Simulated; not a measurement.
# SiC (Moissanite, P6_3mc): ε0 along the axis against volume, fitted and tested on a withheld row

System: SiC (Moissanite, P6_3mc), 2 C and 2 Si in the cell. From the study “SiC (Moissanite, P6_3mc): zone-centre modes under pressure”.

Method: DFT PBE, scalar-relativistic, plane waves, PAW; PAW set soft_1. Settings shared by all rows: cutoff 420 eV. Only the zone centre was solved, so an instability at another wavevector cannot show here.

Each row is one cell with its response, relaxed at fixed volume as far as symmetry leaves anything free; energies are extrapolated to zero smearing, and E0 is that at rest; the axis is the Cartesian z axis of the cell; shape and atoms are relaxed in each cell where symmetry leaves them free.

Results; the value marked ? is withheld:

```
volume (Å³/atom)  ε0 along the axis
          9.4523             10.870
          9.6623             10.966
          9.8724             11.065
          10.082             11.168
          10.292                  ?
          10.397             11.327
          10.503             11.379
          10.713             11.493
          10.923             11.607
          11.133             11.725
```

**Question.** Choose a law, fit it, and give the withheld ε0 along the axis (volume = 10.292 Å³/atom).

**Law.** No simple law fixes how ε0 follows the volume; over a few percent its logarithm is smooth, so a cubic in u = ln(V/10.397) is fitted. In symbols, ln ε0 = c0 + c1 u + c2 u² + c3 u³.

**Fit.** Least squares on 9 rows gives c0 = 2.42711, c1 = 0.47213, c2 = 0.4626 and c3 = 0.41357.

```
volume (Å³/atom)   ln ε0  computed      fit  computed − fit
          9.4523  2.3860    10.870  10.8697          0.0003
          9.6623  2.3948    10.966  10.9663         -0.0003
          9.8724  2.4038    11.065  11.0657         -0.0007
          10.082  2.4131    11.168  11.1675          0.0005
          10.397  2.4272    11.327  11.3261          0.0009
          10.503  2.4318    11.379  11.3810         -0.0020
          10.713  2.4417    11.493  11.4922          0.0008
          10.923  2.4516    11.607  11.6068          0.0002
          11.133  2.4617    11.725  11.7247          0.0003
```

At u = 0 the slope d ln ε0 / d ln V is 0.472, so ε0 rises as the cell expands.

**Prediction.** At volume = 10.292 Å³/atom, the fit gives ln ε0 = 2.4224, so the law predicts 11.2725. The computed value is 11.273, within one unit of its last digit of the prediction. The row lies between fitted rows, so this is an interpolation.

Wall times in the study that this comes from, which may hold more runs than are used here (PBE, SiC, 4 atoms, cutoff 420 eV), all on 4 threads of Intel Xeon Platinum 8259CL at 2.50GHz (Skylake/Cascade Lake), shared host:

| run | k-mesh | runs | wall time |
| --- | --- | --- | --- |
| cell relaxation | 9×9×4 | 1 | 4.8 s |
| cell relaxation | 12×12×6 | 11 | 5 to 9.3 s each |
| DFPT phonons and Raman tensors | 12×12×6 | 1 | 2.9 min |
| DFPT phonons | 12×12×6 | 9 | 36 to 47 s each |

[Logs are printed without paths, hosts, clocks, repeated set-up lines and the standing remarks that a program may print on its own settings, such as how far it seeks lower states.]

[Hosts, paths, dates, database ids (printed as entryN), source tags and the programs' standing remarks are cut or masked in the printed files.]
